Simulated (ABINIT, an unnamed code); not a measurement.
# SnSe (P4/nmm): Raman and infrared activity

Wanted: vibrational spectra of SnSe (P4/nmm) from linear and non-linear response.

Calculated with ABINIT 10.8.3; DFT LDA, scalar-relativistic, plane waves, HGH norm-conserving pseudopotentials.

Report form: the programs' logs are mostly left out.

In doubt: the program warns that the response may not be converged on this k-mesh (step 8), which bears on the force constants and all frequencies.

**1. Set-up**

The structure is tetragonal, space group P4/nmm (No. 129). The conventional cell has a = 4.285 Å, b = 4.285 Å, c = 10.991 Å, α = 90.00°, β = 90.00°, γ = 90.00°. Nearest to Sn lie 5 Se at 2.68 to 3.03 Å. Nearest to Se lie 5 Sn at 2.68 to 3.03 Å. Farther neighbours and most contacts between anions are not listed.

**2. A first look**

A first run with smearing and empty bands tells whether the crystal has a gap, which decides between fixed occupations and smearing later on.

The input, probe.abi:

```
# ground state
tolvrs 1.0d-08
prtden 1
prtwf 1

# basis, mesh and filling
ecut 20.0
ixc 7
ngkpt 4 4 2
nshiftk 1
shiftk 0.0 0.0 0.0
istwfk *1
occopt 7
tsmear 0.005
nband 17
nstep 100
diemac 9.0
prtebands 0
prtgsr 0

# cell and atoms
acell 3*1.0 Angstrom
rprim 
    4.28532742 0.0 0.0
    0.0 4.28532742 0.0
    0.0 0.0 10.99069213
ntypat 2
znucl 50 34
natom 4
typat 1 1 2 2
xred 
    0.5 0.0 0.3722291100
    0.0 0.5 0.6277708900
    0.5 0.0 0.6160394900
    0.0 0.5 0.3839605100
pp_dirpath "./pseudo"
pseudos "Sn.hgh, Se.hgh"
```

Run with:

```
> OMP_NUM_THREADS=1 mpirun -n 4 abinit probe.abi > probe.log
```

Numbers from this step:

```
volume per atom   : 50.46 Å³
pressure          : -2.030 GPa
gap on the k-mesh : 1.595 eV
```

A gap of 1.6 eV opens on this mesh, so the crystal is taken as an insulator; the printed pressure holds the stress of the finite basis too.

**3. Relaxation**

The harmonic expansion needs vanishing forces, and a free crystal bears no stress, so cell and atoms are brought to rest. Stress is more sensitive to the basis than forces are: the last 3 Ha under the cutoff are smoothed with ecutsm, and the cutoff is raised above that of the later runs.

The input, relax.abi:

```
# relaxation
ionmov 2
optcell 2
dilatmx 1.08
ntime 40
tolmxf 1.0d-05
tolvrs 1.0d-14
prtwf 0
prtden 0
chksymtnons 0

# basis, mesh and filling
ecut 26.0
ecutsm 3.0
ixc 7
ngkpt 6 6 2
nshiftk 1
shiftk 0.0 0.0 0.0
istwfk *1
occopt 1
nband 10
nstep 100
diemac 9.0
prtebands 0
prtgsr 0

# cell and atoms
acell 3*1.0 Angstrom
rprim 
    4.28532742 0.0 0.0
    0.0 4.28532742 0.0
    0.0 0.0 10.99069213
ntypat 2
znucl 50 34
natom 4
typat 1 1 2 2
xred 
    0.5 0.0 0.3722291100
    0.0 0.5 0.6277708900
    0.5 0.0 0.6160394900
    0.0 0.5 0.3839605100
pp_dirpath "./pseudo"
pseudos "Sn.hgh, Se.hgh"
```

Run with:

```
> OMP_NUM_THREADS=1 mpirun -n 4 abinit relax.abi > relax.log
```

The steps of the relaxation:

```
step  energy less that of the first step (eV)  largest force (eV/Å)  volume (Å³)
   1                                   0.0000                0.3064       201.83
   2                                  -0.0105                0.2630       200.93
   3                                  -0.0523                0.2455       193.24
   4                                  -0.0544                0.2097       193.42
   5                                  -0.0618                0.0665       192.77
   6                                  -0.0626                0.0720       192.10
   7                                  -0.0629                0.0688       191.82
   8                                  -0.0634                0.0591       191.44
   9                                  -0.0645                0.0427       191.02
  10                                  -0.0664                0.0328       190.80
  11                                  -0.0681                0.0138       191.23
  12                                  -0.0689                0.0117       191.98
  13                                  -0.0690                0.0022       192.38
  14                                  -0.0690                0.0004       192.41
```

```
conventional cell, symmetrised  before  after  change
                         a (Å)   4.285  4.191  -2.2 %
                         b (Å)   4.285  4.191  -2.2 %
```

The atoms that moved most (Å, along periodic axes as changes of fractional coordinates times the final cell, across vacuum about the mean position):

```
atom     dx     dy      dz  length
 Sn1  0.000  0.000   0.079   0.079
 Sn2  0.000  0.000  -0.079   0.079
 Se4  0.000  0.000  -0.062   0.062
 Se3  0.000  0.000   0.062   0.062
```

Read from the output:

* volume per atom: 48.10 Å³
* pressure: -2.87e-4 GPa

The volume changes by -4.7 % in this run and stands -4.7 % from the first cell.

**4. Ground state**

The response is built on these wavefunctions, so the potential is converged far more tightly than an energy would need. The mesh is shifted off Γ, since shifted meshes converge sums over the zone faster.

The input, gs.abi:

```
# ground state
tolvrs 1.0d-16
prtden 1
prtwf 1

# basis, mesh and filling
ecut 20.0
ixc 7
ngkpt 6 6 2
nshiftk 1
shiftk 0.5 0.5 0.5
istwfk *1
occopt 1
nband 10
nstep 100
diemac 9.0
prtebands 0
prtgsr 0

# cell and atoms
acell 3*1.0 Angstrom
rprim 
    4.190687583 0.0 0.0
    0.0 4.190687583 0.0
    0.0 0.0 10.95593503
ntypat 2
znucl 50 34
natom 4
typat 1 1 2 2
xred 
    0.5 0.0 0.3790138404
    0.0 0.5 0.6209861596
    0.5 0.0 0.6220937271
    0.0 0.5 0.3779062729
pp_dirpath "./pseudo"
pseudos "Sn.hgh, Se.hgh"
```

Run with:

```
> OMP_NUM_THREADS=1 mpirun -n 4 abinit gs.abi > gs.log
```

Read from the output:

| Quantity | Value |
| --- | --- |
| pressure | -0.3834 GPa |

The cell stands at -0.38 GPa: the relaxation ran with a smoothed and higher cutoff and on another k mesh.

**5. Empty bands**

Empty bands on the ground state's density check that the gap assumed so far is there in this cell.

The input, gap.abi:

```
# empty bands on the ground state's density
iscf -2
getden_filepath "gso_DEN"
tolwfr 1.0d-12
nbdbuf 2
prtwf 0

# basis, mesh and filling
ecut 20.0
ixc 7
ngkpt 6 6 2
nshiftk 1
shiftk 0.0 0.0 0.0
istwfk *1
occopt 1
nband 14
nstep 100
diemac 9.0
prtebands 0
prtgsr 0

# cell and atoms
acell 3*1.0 Angstrom
rprim 
    4.190687583 0.0 0.0
    0.0 4.190687583 0.0
    0.0 0.0 10.95593503
ntypat 2
znucl 50 34
natom 4
typat 1 1 2 2
xred 
    0.5 0.0 0.3790138404
    0.0 0.5 0.6209861596
    0.5 0.0 0.6220937271
    0.0 0.5 0.3779062729
pp_dirpath "./pseudo"
pseudos "Sn.hgh, Se.hgh"
```

Run with:

```
> OMP_NUM_THREADS=1 mpirun -n 4 abinit gap.abi > gap.log
```

Read from the output:

```yaml
gap_on_the_k_mesh: 1.446 eV
```

In this cell the gap on the mesh is 1.4 eV, indirect (smallest direct 1.5 eV), so fixed occupations hold.

**6. Zone-centre response**

The derivative of the wavefunctions by k comes first, since the response to a field is built on it; then the field and the displacements that symmetry doesn't supply are solved at q = 0. By the 2n+1 theorem the first-order wavefunctions also give third derivatives: Raman tensors and the non-linear susceptibility.

It reads the wavefunctions written in step 4.

The input, dfpt_gamma.abi:

```
ndtset 3

# common to the responses
getwfk_filepath "gso_WFK"
kptopt 2
nqpt 1
qpt 0.0 0.0 0.0
asr 0
chneut 0

# d/dk
rfelfd1 2
rfdir1 1 1 1
iscf1 -3
tolwfr1 1.0d-20

# displacements, field
rfphon2 1
rfatpol2 1 4
rfdir2 1 1 1
rfelfd2 3
getddk2 1
tolvrs2 1.0d-10
prepanl2 1
prtden2 1

# third order
optdriver3 5
getden_filepath3 "gso_DEN"
get1den3 2
get1wf3 2
getddk3 1
d3e_pert1_elfd3 1
d3e_pert1_phon3 1
d3e_pert1_atpol3 1 4
d3e_pert1_dir3 1 1 1
d3e_pert2_elfd3 1
d3e_pert2_dir3 1 1 1
d3e_pert3_elfd3 1
d3e_pert3_dir3 1 1 1
usepead3 1
tolvrs3 1.0d-10

# basis, mesh and filling
ecut 20.0
ixc 7
ngkpt 6 6 2
nshiftk 1
shiftk 0.5 0.5 0.5
istwfk *1
occopt 1
nband 10
nstep 100
diemac 9.0
prtebands 0
prtgsr 0

# cell and atoms
acell 3*1.0 Angstrom
rprim 
    4.190687583 0.0 0.0
    0.0 4.190687583 0.0
    0.0 0.0 10.95593503
ntypat 2
znucl 50 34
natom 4
typat 1 1 2 2
xred 
    0.5 0.0 0.3790138404
    0.0 0.5 0.6209861596
    0.5 0.0 0.6220937271
    0.0 0.5 0.3779062729
pp_dirpath "./pseudo"
pseudos "Sn.hgh, Se.hgh"
```

Run with:

```
> OMP_NUM_THREADS=1 mpirun -n 4 abinit dfpt_gamma.abi > dfpt_gamma.log
```

Read from the output:

* miss of the charge sum rule: 0.1313 e
* largest acoustic frequency at the zone centre before the sum rule: 2.9 cm⁻¹
* highest optical zone-centre mode (no LO-TO term): 197.5 cm⁻¹
* lowest optical zone-centre mode: 12.48 cm⁻¹
* mean high-frequency dielectric constant: 12.44
* largest Born charge in size (third of the trace): 4.247 e

Born charge (rows field, columns displacement), before the sum rule (e), principal values of the symmetric part by kind of site:

```
atom  atoms with these values    low  middle   high   mean
 Sn1                        2   0.41    6.17   6.17   4.25
 Se3                        2  -6.10   -6.10  -0.41  -4.20
```

In full for Se3:

```
-6.10  0.00  0.00
 0.00 -6.10  0.00
 0.00  0.00 -0.41
```

High-frequency dielectric tensor:

```
17.66  0.00  0.00
 0.00 17.66  0.00
 0.00  0.00  1.98
```

The acoustic modes at Γ come out as far as 2.9 cm⁻¹ from zero, where they should vanish, a small numerical error; the Born charges miss their sum rule by 0.13 e, too much: mesh or cutoff is short for the field response.

**7. Zone-centre analysis**

anaddb reads the merged derivatives, imposes the acoustic sum rule and charge neutrality, and adds the LO-TO term along chosen directions.

The input, anaddb.abi:

```
ddb_filepath "gamma_DDB"
output_file "anaddb.abo"
outdata_prefix "anaddb"
asr 1
chneut 1
enunit 2
eivec 1
nph1l 1
qph1l 0.0 0.0 0.0 1.0
dieflag 1
nph2l 3
qph2l 
    1.0 0.0 0.0 0.0
    0.0 0.0 1.0 0.0
    1.0 1.0 1.0 0.0
nlflag 1
ramansr 1
alphon 1
prtmbm 1
```

The input, mrgddb.in:

```
gamma_DDB
merged
3
dfpt_gammao_DS2_DDB
dfpt_gammao_DS3_DDB
gso_DDB
```

Run with:

```
> mrgddb < mrgddb.in > mrgddb.log
> OMP_NUM_THREADS=1 anaddb anaddb.abi > anaddb.log
```

Numbers from this step:

* highest optical zone-centre mode (no LO-TO term): 197.4 cm⁻¹
* lowest optical zone-centre mode: 11.99 cm⁻¹
* mean static dielectric constant: 1893
* highest mode moved by the LO-TO term: 199.8 cm⁻¹

No LO-TO term; unit eigenvectors of the mass-weighted matrix, from anaddb's displacements. The modes at Γ (shares of kinetic energy by element, %):

```
mode  frequency (cm⁻¹)  Sn %  Se %
   1               0.0    60    40
   2               0.0    60    40
   3               0.0    60    40
   4              12.0    40    60
   5              12.0    40    60
   6              44.2    96     4
   7              44.2    96     4
   8              62.5    60    40
   9             101.5     4    96
  10             101.5     4    96
  11             167.6    40    60
  12             197.4    40    60
```

Displacements in mode 7 (44.2 cm⁻¹), the largest set to 1:
```
Sn1  1.00  0.00  0.00
Sn2 -1.00  0.00  0.00
Se3 -0.26  0.00  0.00
Se4  0.26  0.00  0.00
```

Displacements in mode 12 (197.4 cm⁻¹), the largest set to 1:
```
Sn1  0.00  0.00  0.67
Sn2  0.00  0.00  0.67
Se3  0.00  0.00 -1.00
Se4  0.00  0.00 -1.00
```

From anaddb's Raman susceptibilities, degenerate modes summed; transverse modes, the longitudinal lines of polar modes are not listed. Raman lines, with heights relative to the strongest:

```
position (cm⁻¹)  lines merged  Raman activity (Å⁴/amu), powder, relative
             12             2                                        0.0
             44             2                                        0.0
             63             1                                        100
            102             2                                        0.1
            168             1                                         87
            197             1                                        0.0
```

Static dielectric tensor (ions relaxed, fixed cell):

```
2838    0    0
   0 2838    0
   0    0    2
```

Before neutrality was imposed the Born charges missed it by 0.13 e, so ε₀, the LO modes and the intensities above are not converged in mesh or cutoff.

**8. Cross-check with the unnamed code**

The same cell goes through another code, with its own cutoff. The potentials differ. Its k mesh is centred on Γ.

This step: DFT LDA, scalar-relativistic, plane waves, PseudoDojo norm-conserving pseudopotentials (unnamed code).

The input, input.yaml:

```yaml
crystal:
  lattice:
    - [4.1906875835, 0.0, 0.0]
    - [0.0, 4.1906875835, 0.0]
    - [0.0, 0.0, 10.9559350322]
  atoms:
    - { symbol: Sn, position: [0.5, 0.0, 0.3790138404] }
    - { symbol: Sn, position: [0.0, 0.5, 0.6209861596] }
    - { symbol: Se, position: [0.5, 0.0, 0.6220937271] }
    - { symbol: Se, position: [0.0, 0.5, 0.3779062729] }
kpoints:
  mp_grid: { grid: [6, 6, 2] }
hamiltonian:
  xc: lda
  pseudopotentials: { kind: nc, accuracy: standard }
scf:
  occupations: { method: fixed }
output:
  eigenvalues: true
phonons:
  method: dfpt
  dielectric: true
  rigid_motions: translations
  raman: true
```

Run with:

```
> dft run input.yaml --threads 4 --pin off --max-ram 16384MiB --backend cpu --events-out ev --progress --plain --runs-dir out
```

It took 61 min on 4 threads; peak memory 6 GiB; 4 h of CPU time.

Read from the output:

```yaml
gap_on_the_k_mesh: 1.455 eV
sum_rule_residual_before_enforcement: 6.47e-4 eV/Å²
miss_of_the_charge_sum_rule: 0.02982 e
estimated_error_of_the_dielectric_tensor: 0.1443
estimated_error_of_the_born_charges: 0.03525 e
highest_optical_zone_centre_mode_no_lo_to_term: 198.5 cm⁻¹
lowest_optical_zone_centre_mode: 30.34 cm⁻¹
mean_high_frequency_dielectric_constant: 15.30
largest_born_charge_in_size_third_of_the_trace: 4.022 e
mean_static_dielectric_constant: 281.1
highest_mode_moved_by_the_lo_to_term: 200.7 cm⁻¹
```

Transverse modes. Lines of the infrared spectrum (strongest = 100):

```
position (cm⁻¹)  label  IR intensity ((D/Å)²/amu), degenerate modes summed, relative
             30     Eu                                                           100
             46     Eg                                                           0.0
             62    A1g                                                           0.0
            108     Eg                                                           0.0
            176    A1g                                                           0.0
            198    A2u                                                           0.2
```

Activity x (w_L - w)^4 (n + 1)/w, 532 nm, 300 K. Lines of the Raman spectrum (strongest = 100):

```
position (cm⁻¹)  label  Stokes intensity, strongest 100
             30     Eu                              0.0
             46     Eg                              0.0
             62    A1g                              100
            108     Eg                              0.0
            176    A1g                               10
            198    A2u                              0.0
```

The log warns that the force constants on this k mesh are to be taken as unconverged.

**9. The two compared: ABINIT HGH and the unnamed code, PseudoDojo**

Numbers from this step:

```
root-mean-square difference : 9.66 cm⁻¹
largest difference          : 18.35 cm⁻¹
```

Frequencies side by side, by row:

```
q (reciprocal lattice)  mode  ABINIT HGH (cm⁻¹)  unnamed, PseudoDojo (cm⁻¹)
                 0 0 0     1                  0                          0
                 0 0 0     2                  0                          0
                 0 0 0     3                  0                          0
                 0 0 0     4              11.99                      30.34
                 0 0 0     5              11.99                      30.34
                 0 0 0     6               44.2                      45.91
                 0 0 0     7               44.2                      45.91
                 0 0 0     8              62.52                      62.13
                 0 0 0     9              101.5                      107.9
                 0 0 0    10              101.5                      107.9
                 0 0 0    11              167.6                      176.4
                 0 0 0    12              197.4                      198.5
```

The two runs side by side. Further quantities:

```
                                                                               quantity  ABINIT HGH  unnamed, PseudoDojo
                                                                                mean ε∞       12.44                15.3
largest Born charge in size (e; the first before, the second after the charge sum rule)       4.247               4.022
                                                         summed Raman activity (Å⁴/amu)        6475               78443
```

At the zone centre the largest difference (acoustic modes at Γ apart) is 9 % of the highest mode, but 153 % of the mode at 12 cm⁻¹ on which it sits; the summed Raman activity differs by 92 %.

**10. Results**

```json
{"space group after relaxation": "P4/nmm", "volume per atom": "48.1 Å³", "highest optical zone-centre mode (no LO-TO term)": "197.4 cm⁻¹", "lowest optical zone-centre mode": "12.0 cm⁻¹", "highest mode moved by the LO-TO term (probably not converged in the k mesh)": "199.8 cm⁻¹", "mean high-frequency dielectric constant (probably not converged in the k mesh)": "12.4", "largest Born charge in size (third of the trace) (probably not converged in the k mesh)": "4.25 e", "mean static dielectric constant (probably not converged in the k mesh)": "1893", "imaginary optical modes at the zone centre (no q mesh in this session)": "none", "largest difference from the unnamed code, PseudoDojo": "18.4 cm⁻¹"}
```

What this shows: The largest Raman activity of SnSe (P4/nmm) lies at 63 cm⁻¹. At the LDA level the optical modes of SnSe (P4/nmm) at the zone centre (no LO-TO term) run from 12 to 197 cm⁻¹. On other potentials, and in a cell that was not relaxed for them, the second run differs strongly on some modes. The base run prints -0.38 GPa, mostly the error of a finite basis; the relaxation, with a smoothed and higher cutoff, had brought the cell to rest. Along the directions run, the highest mode that the macroscopic field moves lies at 200 cm⁻¹. Lattice motion raises the mean dielectric constant from 12.44 to 1893. The Born charges miss their sum rule by 0.13 e, a sign that the k mesh or the cutoff is short for the field response. The lowest optical mode, 12.0 cm⁻¹, is so soft that its value and sign are not settled by this run. The Raman intensities rest on static tensors of the transverse modes; green light lies near or above this gap, where resonance changes them. ε∞, the Born charges and what follows from them are probably not converged in the k mesh. ABINIT HGH and the unnamed code, PseudoDojo differ by 9.7 cm⁻¹ in the root mean square and by 18.4 cm⁻¹ at most, 9.3 % of the highest mode compared (acoustic modes at Γ left out); the two use different potentials, and the cell was not relaxed for the second set. The mean ε∞ is 12.44 against 15.30: the first is summed on the ground state's k mesh, while the unnamed code refines the mesh of its field response, and the potentials differ. These are harmonic frequencies at zero temperature: anharmonic shifts and linewidths and thermal expansion are left out. The HGH files keep few electrons and have no core correction, which is cheap but rough for Sn. The unnamed code's log warns that force constants on this k mesh are to be taken as unconverged. The structure comes from a database and need not be the phase that is stable at ambient conditions.

[Host names and launcher messages were left out of these logs when they were recorded.]

[Logs are printed without paths, hosts, clocks, repeated set-up lines and the standing remarks that a program may print on its own settings, such as how far it seeks lower states.]

[Hosts, paths, dates, database ids (printed as entryN), source tags and the programs' standing remarks are cut or masked in the printed files.]
